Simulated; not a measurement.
# SiC (F-43m): Mg_Si, q = −1, part 2 of 2

Wanted: the geometry of Mg_Si at charge −1 in SiC (F-43m), and the states that it brings. We take a cell of 54 host atoms with 1 Si taken out and 1 Mg put in.

Plane-wave PAW DFT, r2SCAN; relaxation and single points of a defect supercell at fixed charge in a uniform background.

So far: The starting structure; Relaxing the atoms, r2SCAN.

## 3. Single point

Level of this step: plane-wave PAW DFT, r2SCAN; single point of a charged defect supercell on the structure relaxed with r2SCAN; PAW set soft_1.

This run also reports how far each state near the gap is spread, and the spin density at the nuclei.

The input, qm1_M1.point/input.yaml:

```yaml
crystal:
  checkpoint: "../qm1_M1.relax.run"
  host: checkpoint
total_charge: -1
basis:
  ecutwfc: 500
  xc_grid: 2
hamiltonian:
  xc: r2scan
  pseudopotentials: { kind: paw, paw: { folder: soft_1 } }
kpoints:
  mp_grid: { grid: [2, 2, 2], shift: [0.5, 0.5, 0.5] }
magnetization:
  spin_polarized: true
  initial_magnetization: 1
  spin_locking: { lock_magnetization: hard }
scf:
  occupations: { method: fixed }
  max_iter: 80
output:
  forces: true
  eigenvalues: true
  charged_corrections:
    epsilon: 7.06
    static_epsilon: 10.43
    defect_position: [0.333333, 0.666667, 0.666667]
  eigenstates: { localisation: true }
  populations: true
  efg: {}
checkpoint:
  read: "../qm1_M1.relax.run"
  write: "../qm1_M1.point.run"
  compress: false
  write_wavefunctions: false
  write_every: 100000
```

On the command line:

```sh
dft run input.yaml --threads 4 --pin off --max-ram 7536MiB --backend cpu --events-out ev --progress --plain --runs-dir out
```

Numbers of over 12 decimals in the logs are rounded to 6 here.

The program printed:

```text
[...]
crystal.checkpoint: the structure is that of <dir>, a `relax` run, at its step 9: its result, under r2scan at a charge of -1 e; 54 atoms read, 0 with a starting moment; crystal.structure_sha256 for this input is
[...]
Crystal: 54 atoms, lattice volume = 558.142 Å³
Basis set: ecut = 500 eV, 14163 PW (Γ), exchange–correlation on 144×144×144 points (8 copies of the dense FFT grid, shifted against one another)
Bands: 166, of which v1, the nominal top of the filled ones, is band 112 counted from 1 (111 counted from 0)
Symmetry: 1 space group operations
[...]
k-points: 4 of 8 (time reversal used)
[...]
Stability of the state it starts from, as read at its close in the collinear treatment: not read, because the mixer in use, unlike msr1, does not test its closes by its own steps (another_mixer); its run was given moments
Starting moments: Σ|m| = 1 μB on 54 of 54 sites; this step starts from the density that it was given
[...]
SCF iter   1: F=—  HF=-25338.961672 eV  |F-HF|=—  |Δ(HF+E_count)|=         —  Δρ=3.17e-7 (↑2.23e-7 ↓3.17e-7)  dr2=2.03e-9  dr2_τ=7.86e-12  dr2_m=4.37e-11  M=1.000 μB ∫|m|=1.149 μB  β_m=1.20  ethr=2.85e-12  ⟨swp⟩=3.5  Hψ=3114  notcnv=0
[...]
SCF iter   2: F=-25338.961672 eV  HF=-25338.961672 eV  |F-HF|=9.82e-11  |Δ(HF+E_count)|=  5.09e-11  Δρ=1.89e-7 (↑1.81e-7 ↓1.89e-7)  dr2=8.47e-10  dr2_τ=3.82e-12  dr2_m=2.48e-12  M=1.000 μB ∫|m|=1.149 μB  ethr=1.00e-12  ⟨swp⟩=2.4  Hψ=2158  notcnv=0
SCF 1 converged in 2 iterations: F = -25338.961672 eV  dr2 = 8.47e-10
[...]
this state was not tested for a lower state beside it, because the mixer in use, unlike msr1, does not test its closes by its own steps (another_mixer; see scf.mixing.algorithm and scf.lower_state_search)
SCF converged after 2 iterations
Magnetization: 1.0000 μB (112.0000 up, 111.0000 down)
Absolute magnetization: 1.1503 μB (∫|ρ↑−ρ↓|, with the PAW one-centre terms)
[...]
Per-site moments (μB) at R_I (Å): [(-9.667323633669254e-5, 0.777377), (0.00278984, 0.779230), (-0.000152518, 0.777476), [... 51 left out ...]
Free energy (F): -25338.961672 eV
[...]
Internal energy: -25338.961672 eV  (E = F + TS)
E sigma→0 (E₀):  -25338.961672 eV
Fermi energy:    10.030495 (↑ 9.632990, ↓ 10.030495) eV
[...]
--- Forces (eV/Å), atoms counted from 1 ---
  atom   1  Si    -0.00027175     0.00019346     0.00002743
  atom   2  C      0.00017787    -0.00016088     0.00006677
  [... 15 atoms left out ...]
  atom  18  C     -0.00092611     0.00055565    -0.00048493
  [... 4 atoms left out ...]
  atom  23  Si    -0.00043908    -0.00073203    -0.00031754
  [... 6 atoms left out ...]
  atom  30  C     -0.00141195     0.00141134    -0.00154568
  atom  31  Si    -0.00017384    -0.00079589     0.00008106
  [... 2 atoms left out ...]
  atom  34  C     -0.00032724     0.00066600    -0.00065921
  atom  35  Mg     0.00050396    -0.00142305     0.00142921
  atom  36  C     -0.00046840     0.00122771     0.00000296
  [... 10 atoms left out ...]
  atom  47  Si    -0.00001451    -0.00021648     0.00237697
  [... 3 atoms left out ...]
  atom  51  Si     0.00041572    -0.00135823     0.00001583
  [... 1 atom left out ...]
  atom  53  Si     0.00042961    -0.00080591     0.00008865
  [... 1 atom left out ...]
  max |Σ_I F_I| component: 3.03e-3 eV/Å
--- PAW observables at the nuclei: V_zz in 10²¹ V/m², potentials from the cell's mean, atoms counted from 1 ---
  [... 34 lines on atoms farther from the defect left out ...]
  atom  18  C  V_zz =    +0.653988   η = 0.3489   by run symmetry: allowed
            electrostatic potential = -418.954423 V   contact ρ = 866.150214 e/Å³   contact ρ_s (e/Å³): all electrons +0.217880, valence +0.433304
  [... 8 lines on atoms farther from the defect left out ...]
  atom  23  Si V_zz =    -2.053123   η = 0.6315   by run symmetry: allowed
[...]
atom  30  C  V_zz =    -0.760485   η = 0.2617   by run symmetry: allowed
[...]
atom  31  Si V_zz =    -2.051604   η = 0.6258   by run symmetry: allowed
[...]
atom  34  C  V_zz =    -0.710253   η = 0.3044   by run symmetry: allowed
[...]
atom  35  Mg V_zz =    -1.553226   η = 0.7775   by run symmetry: allowed
[...]
atom  36  C  V_zz =    -2.072014   η = 0.0347   by run symmetry: allowed
[...]
atom  47  Si V_zz =    -1.545853   η = 0.2139   by run symmetry: allowed
[...]
atom  51  Si V_zz =    -1.530116   η = 0.1860   by run symmetry: allowed
[...]
atom  53  Si V_zz =    -2.042095   η = 0.5270   by run symmetry: allowed
[...]
--- Charged-cell corrections in eV (Makov–Payne, q = -1.000 e, ε = 7.060 of the electrons, 10.430 with the ions) ---
[...]
E_corr1          = +0.357746  (monopole, q²α_M/2εL)
  F Makov-Payne    = n/a  (the rows are of the electrons' constant alone; dft place-levels tells what screens the charge)
[...]
--- Band table (eV; the first three rows and the last of 8) ---
[...]
[... further k-points left out ...]
--- Löwdin populations: 54 sites ---
  site symbol       q [e]    m [muB]
     0     Si      2.9616    -0.0004
     1      C      4.9762     0.0044
  [... 15 atoms left out ...]
    17      C      5.1069     0.3396
  [... 4 atoms left out ...]
    22     Si      2.9635    -0.0002
  [... 6 atoms left out ...]
    29      C      5.1690     0.2055
    30     Si      2.9636    -0.0002
  [... 2 atoms left out ...]
    33      C      5.1652     0.2137
    34     Mg      8.4409    -0.0079
    35      C      5.2563     0.0105
  [... 10 atoms left out ...]
    46     Si      2.9699    -0.0099
  [... 3 atoms left out ...]
    50     Si      2.9701    -0.0103
  [... 1 atom left out ...]
    52     Si      2.9644     0.0004
  [... 1 atom left out ...]
  spilling = 0.010232 (of n_electrons = 223.000000)
```

Elapsed: 51 s, on 4 threads of Arm Neoverse V1, shared host; peak memory 2.7 GiB.

States next to the filling edge at the first k-point, on the run's own zero (eigenstates.tsv). The participation number counts the atoms that a state is spread over, of 54; bands count from 0.

```tsv
spin	band	energy (eV)	occupation	participation	largest share on	share
down	105	8.609	1.00	34.6	C36	0.05
down	106	8.616	1.00	34.4	C28	0.06
down	107	9.042	1.00	33.7	C52	0.05
down	108	9.050	1.00	33.8	C22	0.05
down	109	9.528	1.00	6.1	C36	0.37
down	110	10.030	1.00	7.2	C30	0.25
down	111	10.111	0.00	6.8	C18	0.34
down	112	12.227	0.00	48.9	Si41	0.03
down	113	12.232	0.00	48.8	Si7	0.03
down	114	12.235	0.00	49.0	Si45	0.03
down	115	12.991	0.00	47.9	Si19	0.03
up	106	8.577	1.00	34.1	C36	0.06
up	107	8.970	1.00	30.7	C18	0.07
up	108	8.991	1.00	32.1	C10	0.05
up	109	9.417	1.00	6.6	C36	0.35
up	110	9.529	1.00	14.0	C18	0.17
up	111	9.633	1.00	9.1	C30	0.22
up	112	12.219	0.00	48.8	Si9	0.03
up	113	12.226	0.00	48.8	Si7	0.03
up	114	12.228	0.00	49.0	Si27	0.03
up	115	12.982	0.00	48.0	Si19	0.03
up	116	12.986	0.00	48.0	Si23	0.03
```

Valence electrons by atom (Löwdin), nearest atoms first, with the excess over far atoms of the same element, which can also hold differences between inequivalent host sites (the log counts sites from 0):

```tsv
atom	distance from the centre (Å)	electrons	excess
Mg35	0.01	8.441	-
C36	2.04	5.256	0.279
C34	2.07	5.165	0.188
C30	2.07	5.169	0.191
C18	2.09	5.107	0.129
Si53	3.07	2.964	0.003
Si23	3.07	2.963	0.002
Si51	3.07	2.970	0.009
```

The largest moments in the atoms' spheres: C18 0.18, C34 0.11, C30 0.11, C50 0.05, C42 0.05, C20 0.03 μB.

Isotropic hyperfine couplings from the contact spin densities (Fermi contact term with core polarisation, no dipolar part), the largest:

```tsv
atom	isotope	distance from the centre (Å)	contact spin density (e/Å³)	A (MHz)
C18	13C	2.09	0.218	36.3
C34	13C	2.07	0.127	21.1
C30	13C	2.07	0.121	20.2
Si13	29Si	3.09	-0.145	19.0
Si5	29Si	3.08	-0.144	18.9
Si17	29Si	3.09	-0.131	17.2
Si51	29Si	3.07	-0.103	13.5
Si47	29Si	3.08	-0.0993	13.1
Si21	29Si	3.08	-0.0936	12.3
Si25	29Si	3.08	-0.0909	12.0
```

From the caveats of place-levels on the r2SCAN run of this state at a 2×2×2 shifted mesh, each cut to its opening words:

- charge −1 (1 μB): how wide its charge is, is not read beside other atoms or cores, and a band state would take no correction
- charge −1 (1 μB): its alignment with the host at atomic sites is doubtful: the mean over the far sites moves by +0.1641 eV from their farther parts to their nearer, more than [...]
- charge −1 (1 μB): filled levels lie above empty ones at the fixed electron count
- charge −1 (1 μB): flagged: stability check not made

## 4. Results

```
charge                                                                 : −1
total moment                                                           : 1.00 μB, locked in the input
energy gained in the first finished relaxation of this state as set up : 3.33 eV, from the randomly displaced start
largest displacement from the ideal sites                              : 0.20 Å
neighbours of Mg35                                                     : C 2.04, C 2.07, C 2.07, C 2.09, Si 3.06, Si 3.07, Si 3.07, Si 3.07, Si 3.07, Si 3.08, Si 3.08, Si 3.09, Si 3.09, Si 3.09 Å
correction by place-levels, image charge and alignment (r2SCAN)        : 0.27 eV
move of Mg35 off its site                                              : 0.01 Å
states at the filling edge                                             : highest filled above lowest empty
largest moment in an atom's sphere                                     : 0.18 μB on C18
```

What this shows: At charge −1 the cell relaxes by 3.33 eV from its start (a figure that depends in part on that start) in its first finished relaxation; after the last one (r2SCAN) atoms stand up to 0.20 Å from the ideal sites. place-levels (r2SCAN) holds charge −1 at 1 μB, and puts (0/−1) at 0.80 eV and (−1/−2) at 1.21 eV above the valence top, with a gap of 1.71 eV. The energy fell by 3.327 eV from the randomly displaced start; against the sites as typed, C18 ends farthest off, by 0.20 Å, once the mean shift is taken out. Under r2SCAN at a 2×2×2 shifted mesh, the highest filled level lies above the lowest empty one, over k-points or spin channels, which fixed occupations don't describe. Limits: r2SCAN makes the gap too small and tends to spread out bound carriers.

[Logs are printed without paths, hosts, clocks, repeated set-up lines and the standing remarks that a program may print on its own settings, such as how far it seeks lower states.]

[Hosts, paths, dates, database ids (printed as entryN), source tags and the programs' standing remarks are cut or masked in the printed files.]

[A defect's name tells the site on which it was built; relaxed atoms can leave that site.]

[For some hosts the program warned that the k-mesh of the response run may be too coarse for force constants and the static dielectric constant; such warnings are not shown here.]
